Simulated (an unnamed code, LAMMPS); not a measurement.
# Which site? C in place of Si in amorphous SiO1.7 (154 atoms)

At which site of amorphous SiO1.7 (154 atoms) does C in place of Si cost least, and what about the site decides it?

Calculated with the unnamed code; Kohn-Sham DFT, PBE, PAW (set soft_2), plane waves.

**1. Starting point**

The cell holds 154 atoms: 57 Si and 97 O. Cell: a = 13.312 Å, b = 13.312 Å, c = 13.312 Å, α = 90.0°, β = 90.0°, γ = 90.0°. 154 atoms (57 Si, 97 O) placed at random at 2.22 g/cm³, melted at 5000 K for 10 ps at fixed volume with the Tersoff Si-O potential (Munetoh et al., Comput. Mater. Sci. 39, 334 (2007)). Quenched from 5000 K to 100 K at 30 K/ps and fixed volume, held 5 ps.

Limits known from the start: The quench rate of 30 K/ps far exceeds what a furnace or splat quench reaches, so expect more defects and frozen-in strain than in a real sample. The starting topology of bonds comes from the classical model, and needn't be the one that DFT or experiment would give. The Brillouin zone is sampled at Γ only, in a cell whose shortest periodic width is 13 Å.

**2. Single point at the start**

A single point comes first, to see the forces before anything moves.

Contents of input.yaml:

```yaml
crystal:
  lattice:
    - [13.3125, 0.0, 0.0]
    - [0.0, 13.3125, 0.0]
    - [0.0, 0.0, 13.3125]
  atoms:
    - { symbol: Si, position: [0.21017, 0.18469, 0.90732] }
    - { symbol: Si, position: [0.89052, 0.23286, 0.79042] }
    - { symbol: Si, position: [0.76933, 0.04988, 0.17191] }
    - { symbol: Si, position: [0.92302, 0.59958, 0.5386] }
    - { symbol: Si, position: [0.55826, 0.15748, 0.64553] }
    - { symbol: Si, position: [0.05465, 0.15419, 0.08981] }
    - { symbol: Si, position: [0.19012, 0.54398, 0.16365] }
    - { symbol: Si, position: [0.3342, 0.07006, 0.08302] }
    - { symbol: Si, position: [0.73945, 0.93106, 0.37714] }
    - { symbol: Si, position: [0.31538, 0.39981, 0.8573] }
    - { symbol: Si, position: [0.75913, 0.08927, 0.5544] }
    - { symbol: Si, position: [0.0486, 0.61788, 0.34013] }
    - { symbol: Si, position: [0.47572, 0.37466, 0.24608] }
    - { symbol: Si, position: [0.54714, 0.41047, 0.82349] }
    - { symbol: Si, position: [0.683, 0.33026, 0.12257] }
    - { symbol: Si, position: [0.33542, 0.91131, 0.83331] }
    - { symbol: Si, position: [0.54927, 0.88482, 0.26834] }
    - { symbol: Si, position: [0.04774, 0.3862, 0.88061] }
    - { symbol: Si, position: [0.7256, 0.08531, 0.76833] }
    - { symbol: Si, position: [0.95061, 0.15288, 0.42286] }
    - { symbol: Si, position: [0.98975, 0.6493, 0.11142] }
    - { symbol: Si, position: [0.56478, 0.59895, 0.69052] }
    - { symbol: Si, position: [0.9162, 0.36922, 0.59796] }
    - { symbol: Si, position: [0.26882, 0.90365, 0.06647] }
    - { symbol: Si, position: [0.0844, 0.12222, 0.7079] }
    - { symbol: Si, position: [0.51995, 0.05337, 0.84714] }
    - { symbol: Si, position: [0.39141, 0.46953, 0.6611] }
    - { symbol: Si, position: [0.22869, 0.51945, 0.46994] }
    - { symbol: Si, position: [0.89478, 0.25082, 0.2142] }
    - { symbol: Si, position: [0.40123, 0.66598, 0.55296] }
    - { symbol: Si, position: [0.3584, 0.26359, 0.58] }
    - { symbol: Si, position: [0.04484, 0.91673, 0.58038] }
    [... 116 atom lines left out ...]
    - { symbol: O, position: [0.43415, 0.86099, 0.29822] }
    - { symbol: O, position: [0.37942, 0.67693, 0.28927] }
    - { symbol: O, position: [0.1638, 0.12801, 0.80476] }
    - { symbol: O, position: [0.85541, 0.88894, 0.37756] }
    - { symbol: O, position: [0.03251, 0.327, 0.57811] }
    - { symbol: O, position: [0.74395, 0.82425, 0.62197] }
kpoints:
  mp_grid: { grid: [1, 1, 1] }
hamiltonian:
  xc: pbe
scf:
  occupations: { method: fermi_dirac, width: 0.025 }
output:
  forces: true
```

Launch:

```sh
$ dft run input.yaml --threads 4 --pin off --max-ram 8192MiB --backend cpu --events-out ev --progress --plain --runs-dir out
```

Numbers of over 12 decimals in the logs are rounded to 6 here.

What it wrote:

```text
[...]
Pseudopotentials: kind: paw
Pseudopotential: Si, paw, valence charge 4, recommended cutoff 420 eV (normal), Si.paw
Pseudopotential: O, paw, valence charge 6, recommended cutoff 420 eV (normal), O.paw
[... 5 lines on functional and potentials left out ...]
Crystal: 154 atoms, lattice volume = 2359.277 Å³
Basis set: ecut = 420 eV, 46297 PW (Γ), exchange–correlation on 180×180×180 points (8 copies of the dense FFT grid, shifted against one another)
Bands: 559, of which v1, the nominal top of the filled ones, is band 405 counted from 1 (404 counted from 0)
Symmetry: 1 space group operations
Space group: P1 (ITA 1), of the structure as read, at distance tolerance 1.3e-4 Å
k-points: 1
[... 5 lines on functional and potentials left out ...]
Initial density: superposition of atomic densities (neutral atoms: chi_scale 0, normalization atom), corrected by the library's trained network
Initial wavefunctions: pseudopotential atomic-orbital guess
[...]
SCF iter   1: F=—  HF=-91356.929811 eV  |F-HF|=—  |Δ(HF+E_count)|=         —  Δρ=1.33e-2  dr2=1.61e1  ethr=1.77e-3  ⟨swp⟩=6.0  Hψ=2696  notcnv=0  defer=75
preconditioner: auto → LDOS  [metal: Δε(μ)=0.050 eV  Ē_g=14.584 eV  σ=0.025 eV  W_gap=0.46  n_scr=460 (ndim 8)  ℏωp=21.4 eV  f_vac=0.197  D(μ)=37.02/eV (n_scr^D=178)  β→1.0]
SCF iter   2: F=—  HF=-91356.017053 eV  |F-HF|=—  |Δ(HF+E_count)|=   9.13e-1  Δρ=1.19e-2  dr2=7.11e0  ethr=1.77e-3  ⟨swp⟩=3.0  Hψ=671  notcnv=0  defer=136
SCF iter   3: F=—  HF=-91355.329907 eV  |F-HF|=—  |Δ(HF+E_count)|=   6.87e-1  Δρ=5.04e-3  dr2=1.73e0  ethr=8.78e-4  ⟨swp⟩=7.0  Hψ=1028  notcnv=0  defer=44
automatic band count: iteration 3 solves 469 bands in place of 559: the levels show a gap, and the empty bands left out lie too high to hold charge; the band table lists the bands solved (type scf.n_extra_bands for more)
SCF iter   4: F=—  HF=-91355.203791 eV  |F-HF|=—  |Δ(HF+E_count)|=   1.26e-1  Δρ=2.26e-3  dr2=3.05e-1  ethr=2.14e-4  ⟨swp⟩=2.0  Hψ=458  notcnv=0  defer=44
SCF iter   5: F=—  HF=-91355.197367 eV  |F-HF|=—  |Δ(HF+E_count)|=   6.42e-3  Δρ=2.16e-3  dr2=2.58e-1  ethr=3.77e-5  ⟨swp⟩=3.0  Hψ=660  notcnv=0  defer=44
SCF iter   6: F=—  HF=-91355.174711 eV  |F-HF|=—  |Δ(HF+E_count)|=   2.27e-2  Δρ=9.14e-4  dr2=4.49e-2  ethr=3.19e-5  ⟨swp⟩=2.0  Hψ=446  notcnv=0  defer=44
SCF iter   7: F=—  HF=-91355.173525 eV  |F-HF|=—  |Δ(HF+E_count)|=   1.19e-3  Δρ=6.46e-4  dr2=2.12e-2  ethr=5.54e-6  ⟨swp⟩=3.0  Hψ=908  notcnv=0  defer=134
automatic band count: iteration 7 solves 559 bands in place of 469: the levels no longer show a gap clear of their residuals, so the SCF keeps every band
SCF iter   8: F=—  HF=-91355.172540 eV  |F-HF|=—  |Δ(HF+E_count)|=   9.85e-4  Δρ=3.64e-4  dr2=6.97e-3  ethr=2.62e-6  ⟨swp⟩=2.0  Hψ=653  notcnv=0  defer=134
SCF iter   9: F=—  HF=-91355.171977 eV  |F-HF|=—  |Δ(HF+E_count)|=   5.63e-4  Δρ=1.66e-4  dr2=1.32e-3  ethr=8.61e-7  ⟨swp⟩=2.0  Hψ=438  notcnv=0  defer=134
[...]
SCF iter  20: F=—  HF=-91355.172519 eV  |F-HF|=—  |Δ(HF+E_count)|=   1.33e-8  Δρ=1.67e-6  dr2=1.47e-7  ethr=3.71e-11  ⟨swp⟩=2.0  Hψ=437  notcnv=0  defer=134
SCF iter  21: F=-91355.172519 eV  HF=-91355.172519 eV  |F-HF|=2.25e-8  |Δ(HF+E_count)|=  8.88e-10  Δρ=9.05e-7  dr2=3.80e-8  ethr=1.23e-11  ⟨swp⟩=4.0  Hψ=1312  notcnv=0
SCF 1 converged in 21 iterations: F = -91355.172519 eV  dr2 = 3.80e-8
[...]
SCF converged after 21 iterations
Free energy (F): -91355.172519 eV
Harris-Foulkes:  -91355.172519 eV  (|F-HF|=2.25e-8)
Internal energy: -91355.097042 eV  (E = F + TS)
E sigma→0 (E₀):  -91355.134780 eV
Entropy (-TS):   -0.075476 eV (-0.490 meV/atom)
Fermi energy:    6.185918 eV
--- Per-component energies (eV) ---
[...]
Σ components = -91355.172519   (vs F -91355.172519, Δ=0.00e0)
--- Forces (eV/Å), atoms counted from 1 ---
  atom   1  Si     0.50304631    -0.91219534     0.18556871
  atom   2  Si     2.31034888     2.24671523    -0.44190807
  atom   3  Si    -0.11703566     0.38411895    -0.87742714
  atom   4  Si     0.56286917     0.54340188    -1.03582522
[...]
atom 154  O     -0.12330779    -0.02370492    -0.11826616
  max |Σ_I F_I| component: 1.37e-4 eV/Å
```

The job ended after 62 s (4 threads of Arm Neoverse V1, shared host; peak memory 3.3 GiB; 4 min of CPU time).

The r.m.s. force at the start is 1.3 eV/Å.

**3. Relaxation**

With the cell held, the atoms are moved downhill towards a nearby minimum.

Contents of input.yaml:

```yaml
crystal:
  lattice:
    - [13.3125, 0.0, 0.0]
    - [0.0, 13.3125, 0.0]
    - [0.0, 0.0, 13.3125]
  atoms:
    [... the 154 atom lines of step 2 ...]
kpoints:
  mp_grid: { grid: [1, 1, 1] }
hamiltonian:
  xc: pbe
scf:
  occupations: { method: fermi_dirac, width: 0.025 }
output:
  forces: true
relax:
  f_tol: 0.05
  max_steps: 120
```

What it wrote:

```text
[...]
Pseudopotentials: kind: paw
Pseudopotential: Si, paw, valence charge 4, recommended cutoff 420 eV (normal), Si.paw
Pseudopotential: O, paw, valence charge 6, recommended cutoff 420 eV (normal), O.paw
[... 5 lines on functional and potentials left out ...]
Crystal: 154 atoms, lattice volume = 2359.277 Å³
Basis set: ecut = 420 eV, 46297 PW (Γ), exchange–correlation on 180×180×180 points (8 copies of the dense FFT grid, shifted against one another)
Bands: 559, of which v1, the nominal top of the filled ones, is band 405 counted from 1 (404 counted from 0)
Symmetry: 1 space group operations
Space group: P1 (ITA 1), of the structure as read, at distance tolerance 1.3e-4 Å
k-points: 1
[... 5 lines on functional and potentials left out ...]
Initial density: superposition of atomic densities (neutral atoms: chi_scale 0, normalization atom), corrected by the library's trained network
Initial wavefunctions: pseudopotential atomic-orbital guess
[...]
SCF iter   1: F=—  HF=-91356.929810 eV  |F-HF|=—  |Δ(HF+E_count)|=         —  Δρ=1.33e-2  dr2=1.61e1  ethr=1.77e-3  ⟨swp⟩=6.0  Hψ=2696  notcnv=0  defer=75
preconditioner: auto → LDOS  [metal: Δε(μ)=0.050 eV  Ē_g=14.584 eV  σ=0.025 eV  W_gap=0.46  n_scr=460 (ndim 8)  ℏωp=21.4 eV  f_vac=0.197  D(μ)=37.02/eV (n_scr^D=178)  β→1.0]
[...]
SCF iter  12: F=—  HF=-91355.172525 eV  |F-HF|=—  |Δ(HF+E_count)|=   6.02e-6  Δρ=4.28e-5  dr2=1.28e-4  ethr=3.42e-8  ⟨swp⟩=2.0  Hψ=569  notcnv=0  defer=134
SCF iter  13: F=-91355.172492 eV  HF=-91355.172520 eV  |F-HF|=2.85e-5  |Δ(HF+E_count)|=   4.89e-6  Δρ=2.61e-5  dr2=4.10e-5  ethr=7.72e-9  ⟨swp⟩=2.0  Hψ=1395  notcnv=0
SCF 1 converged in 13 iterations: F = -91355.172492 eV  dr2 = 4.10e-5
[...]
relax step   1: F+E_penalty+E_count = -91355.17249162 eV  Δ(F+E_penalty+E_count) = +0.000e0 eV  max|allowed force component| = 5.064e0 eV/Å  Δτ_max = 0.0000 Å  (13 SCF iters, dr2 threshold 6.25e-5 eV, accepted)
[... from here on, the SCF cycles and remarks between the steps are left out, and one step in 5 is shown ...]
relax step   2: F+E_penalty+E_count = -91366.44594307 eV  Δ(F+E_penalty+E_count) = -1.127e1 eV  max|allowed force component| = 3.955e0 eV/Å  Δτ_max = 0.1949 Å  (12 SCF iters, dr2 threshold 1.00e-4 eV, accepted)
relax step   5: F+E_penalty+E_count = -91388.16766550 eV  Δ(F+E_penalty+E_count) = -5.042e0 eV  max|allowed force component| = 2.760e0 eV/Å  Δτ_max = 0.1950 Å  (21 SCF iters, dr2 threshold 1.00e-4 eV, accepted)
relax step  10: F+E_penalty+E_count = -91398.77657225 eV  Δ(F+E_penalty+E_count) = -1.170e0 eV  max|allowed force component| = 1.144e0 eV/Å  Δτ_max = 0.1957 Å  (11 SCF iters, dr2 threshold 1.00e-4 eV, accepted)
relax step  15: F+E_penalty+E_count = -91402.31139882 eV  Δ(F+E_penalty+E_count) = -4.825e-1 eV  max|allowed force component| = 5.922e-1 eV/Å  Δτ_max = 0.1951 Å  (7 SCF iters, dr2 threshold 1.00e-4 eV, accepted)
relax step  20: F+E_penalty+E_count = -91403.69937795 eV  Δ(F+E_penalty+E_count) = -2.116e-1 eV  max|allowed force component| = 6.244e-1 eV/Å  Δτ_max = 0.1949 Å  (6 SCF iters, dr2 threshold 1.00e-4 eV, accepted)
relax step  25: F+E_penalty+E_count = -91404.48322571 eV  Δ(F+E_penalty+E_count) = -1.159e-1 eV  max|allowed force component| = 4.535e-1 eV/Å  Δτ_max = 0.1959 Å  (7 SCF iters, dr2 threshold 2.72e-5 eV, accepted)
relax step  30: F+E_penalty+E_count = -91405.28542989 eV  Δ(F+E_penalty+E_count) = -1.622e-1 eV  max|allowed force component| = 3.141e-1 eV/Å  Δτ_max = 0.1922 Å  (5 SCF iters, dr2 threshold 1.00e-4 eV, accepted)
[...]
relax step  60: F+E_penalty+E_count = -91409.20607994 eV  Δ(F+E_penalty+E_count) = +1.546e-2 eV  max|allowed force component| = 3.600e-1 eV/Å  Δτ_max = 0.2000 Å  (19 SCF iters, dr2 threshold 5.31e-6 eV, rejected (line search))
relax step  65: F+E_penalty+E_count = -91409.55659052 eV  Δ(F+E_penalty+E_count) = -1.265e-1 eV  max|allowed force component| = 9.060e-1 eV/Å  Δτ_max = 0.1131 Å  (12 SCF iters, dr2 threshold 1.00e-4 eV, accepted)
relax step  70: F+E_penalty+E_count = -91409.78204185 eV  Δ(F+E_penalty+E_count) = -3.451e-2 eV  max|allowed force component| = 4.457e-1 eV/Å  Δτ_max = 0.1956 Å  (12 SCF iters, dr2 threshold 3.83e-5 eV, accepted)
relax step  75: F+E_penalty+E_count = -91410.23521412 eV  Δ(F+E_penalty+E_count) = -1.114e-1 eV  max|allowed force component| = 4.176e-1 eV/Å  Δτ_max = 0.1940 Å  (13 SCF iters, dr2 threshold 1.00e-4 eV, accepted)
relax step  76: F+E_penalty+E_count = -91410.29911786 eV  Δ(F+E_penalty+E_count) = -6.390e-2 eV  max|allowed force component| = 4.482e-1 eV/Å  Δτ_max = 0.0799 Å  (11 SCF iters, dr2 threshold 9.35e-5 eV, accepted)
[...]
Step cancelled. What follows is not a result of the run: it is the report of the last solve that finished, which converged after 11 SCF iterations.
Free energy (F): -91410.299118 eV
Harris-Foulkes:  -91410.299143 eV  (|F-HF|=2.52e-5)
Internal energy: -91410.237737 eV  (E = F + TS)
E sigma→0 (E₀):  -91410.268428 eV
Entropy (-TS):   -0.061381 eV (-0.399 meV/atom)
Fermi energy:    4.691414 eV
--- Per-component energies (eV) ---
[...]
Σ components = -91410.299118   (vs F -91410.299118, Δ=0.00e0)
--- Forces (eV/Å), atoms counted from 1 ---
  atom   1  Si    -0.02932087     0.02353377    -0.01581032
  atom   2  Si    -0.06479754    -0.03012257     0.02279146
  atom   3  Si     0.04127571    -0.01223229    -0.04054380
  atom   4  Si    -0.00659431     0.00677203     0.01604261
[...]
atom 154  O      0.01475196    -0.01028229    -0.00067279
  max |Σ_I F_I| component: 1.89e-3 eV/Å
End of that report.
Error: SIGTERM received: cancelled by the caller after 1 completed SCF iterations
```

The job ended after 50 min (4 threads; peak memory 3.3 GiB).

The relaxation was stopped at its limit after 76 steps, 55.1 eV below its start, with a largest force component of 0.45 eV/Å.

**4. Single point at the relaxed geometry**

The electronic structure is read at the final geometry, in a run of its own.

Contents of input.yaml:

```yaml
crystal:
  lattice:
    - [13.3125, 0.0, 0.0]
    - [0.0, 13.3125, 0.0]
    - [0.0, 0.0, 13.3125]
  atoms:
    - { symbol: Si, position: [0.1709, 0.22928, 0.91398] }
    - { symbol: Si, position: [0.89199, 0.24842, 0.7411] }
    - { symbol: Si, position: [0.73895, 0.01982, 0.15602] }
    - { symbol: Si, position: [0.93984, 0.62008, 0.53119] }
    - { symbol: Si, position: [0.57137, 0.14469, 0.63798] }
    - { symbol: Si, position: [0.03251, 0.15802, 0.09791] }
    [... 142 atom lines left out ...]
    - { symbol: O, position: [0.48535, 0.84619, 0.28735] }
    - { symbol: O, position: [0.39122, 0.68105, 0.31103] }
    - { symbol: O, position: [0.15072, 0.15545, 0.80367] }
    - { symbol: O, position: [0.85467, 0.86707, 0.37531] }
    - { symbol: O, position: [0.0562, 0.33483, 0.53747] }
    - { symbol: O, position: [0.76323, 0.79576, 0.61867] }
kpoints:
  mp_grid: { grid: [1, 1, 1] }
hamiltonian:
  xc: pbe
scf:
  occupations: { method: fermi_dirac, width: 0.025 }
output:
  forces: true
  stress: true
  populations: true
  dos:
    method: { smearing: { sigma: 0.08 } }
    de: 0.1
    projected: { site_lists: { O: [O], Si: [Si] } }
  eigenvalues: true
  write_density: true
  write_potential: true
  volumetric_format: npy
```

What it wrote:

```text
[...]
Crystal: 154 atoms, lattice volume = 2359.277 Å³
Basis set: ecut = 420 eV, 46297 PW (Γ), exchange–correlation on 180×180×180 points (8 copies of the dense FFT grid, shifted against one another)
Bands: 559, of which v1, the nominal top of the filled ones, is band 405 counted from 1 (404 counted from 0)
Symmetry: 1 space group operations
[...]
k-points: 1
[...]
SCF iter   1: F=—  HF=-91410.628883 eV  |F-HF|=—  |Δ(HF+E_count)|=         —  Δρ=5.46e-3  dr2=2.82e0  ethr=1.77e-3  ⟨swp⟩=6.0  Hψ=2662  notcnv=0  defer=84
[...]
SCF iter  18: F=-91410.299197 eV  HF=-91410.299197 eV  |F-HF|=1.89e-9  |Δ(HF+E_count)|=   2.58e-8  Δρ=4.52e-7  dr2=3.59e-9  ethr=1.23e-11  ⟨swp⟩=19.0  Hψ=5266  notcnv=0
SCF 1 converged in 18 iterations: F = -91410.299197 eV  dr2 = 3.59e-9
[...]
WARN: The input density's exchange-correlation potential varies sharply where the density is thin. Do not read a vacuum level from v_tot or v_xc, or from such a field of the output density. On a cell that repeats whose density bears no net charge and no dipole along the vacuum's axis use v_es (v_loc + v_h of the components); [...]
SCF converged after 18 iterations
Free energy (F): -91410.299197 eV
[...]
Internal energy: -91410.237887 eV  (E = F + TS)
E sigma→0 (E₀):  -91410.268542 eV
Entropy (-TS):   -0.061310 eV (-0.398 meV/atom)
Fermi energy:    4.690689 eV
[...]
--- Forces (eV/Å), atoms counted from 1 ---
  atom   1  Si    -0.03031736     0.02341363    -0.01569280
  atom   2  Si    -0.06510541    -0.03383640     0.02777848
  atom   3  Si     0.04193452    -0.01171751    -0.04138113
  atom   4  Si    -0.00805307     0.01051345     0.01353667
  atom   5  Si    -0.03215343     0.08592239    -0.12429794
  atom   6  Si    -0.02568662     0.02520304    -0.00753307
  atom   7  Si     0.01212508     0.00300798     0.01574700
  atom   8  Si     0.04325751    -0.01102112     0.01784500
  atom   9  Si     0.00951535     0.01252516     0.02905678
  atom  10  Si    -0.00624468    -0.00964793    -0.00863085
  atom  11  Si     0.00139801     0.04953453    -0.04809966
  atom  12  Si    -0.00563766     0.00520396     0.00008442
  atom  13  Si    -0.01985939     0.01323924     0.02698597
  atom  14  Si     0.04457700    -0.17924408    -0.03625095
[...]
atom 153  O      0.00100372     0.01282885     0.01411535
  atom 154  O      0.01595554    -0.00843715     0.00022205
  max |Σ_I F_I| component: 2.98e-5 eV/Å
--- Stress (GPa, compression-positive) ---
       -1.820745       0.531464      -0.285054
        0.531464      -1.740313       1.062746
       -0.285054       1.062746      -2.066148
  P = ⅓ Tr σ = -1.8757 GPa (-18.757 kbar)
--- Band table (eV) ---
[...]
--- Löwdin populations: 154 sites ---
  site symbol       q [e]
     0     Si      2.5619
     1     Si      2.2529
     2     Si      2.2294
[...]
153      O      6.7745
  spilling = 0.013875 (of n_electrons = 810.000000)
```

Run time: 83 s. Hardware: 4 threads; peak memory 3.3 GiB.

The program notes that the exchange-correlation potential is rough where the density is thin.

Read from the output:

| Quantity | Value |
| --- | --- |
| free energy | -91410.2992 eV |
| free energy per atom | -593.5734 eV/atom |
| SCF cycles | 18 |
| pressure | -1.876 GPa |
| r.m.s. force component | 0.04732 eV/Å |
| longest force | 0.4524 eV/Å |
| Fermi energy | 4.691 eV |
| levels partly filled by over 2 per cent | 2 |
| spilling of the projection | 0.01388 |

(Continued in part 2 of 2.)

[Logs are printed without paths, hosts, clocks, repeated set-up lines and the standing remarks that a program may print on its own settings, such as how far it seeks lower states.]

[Hosts, paths, dates, database ids (printed as entryN), source tags and the programs' standing remarks are cut or masked in the printed files.]
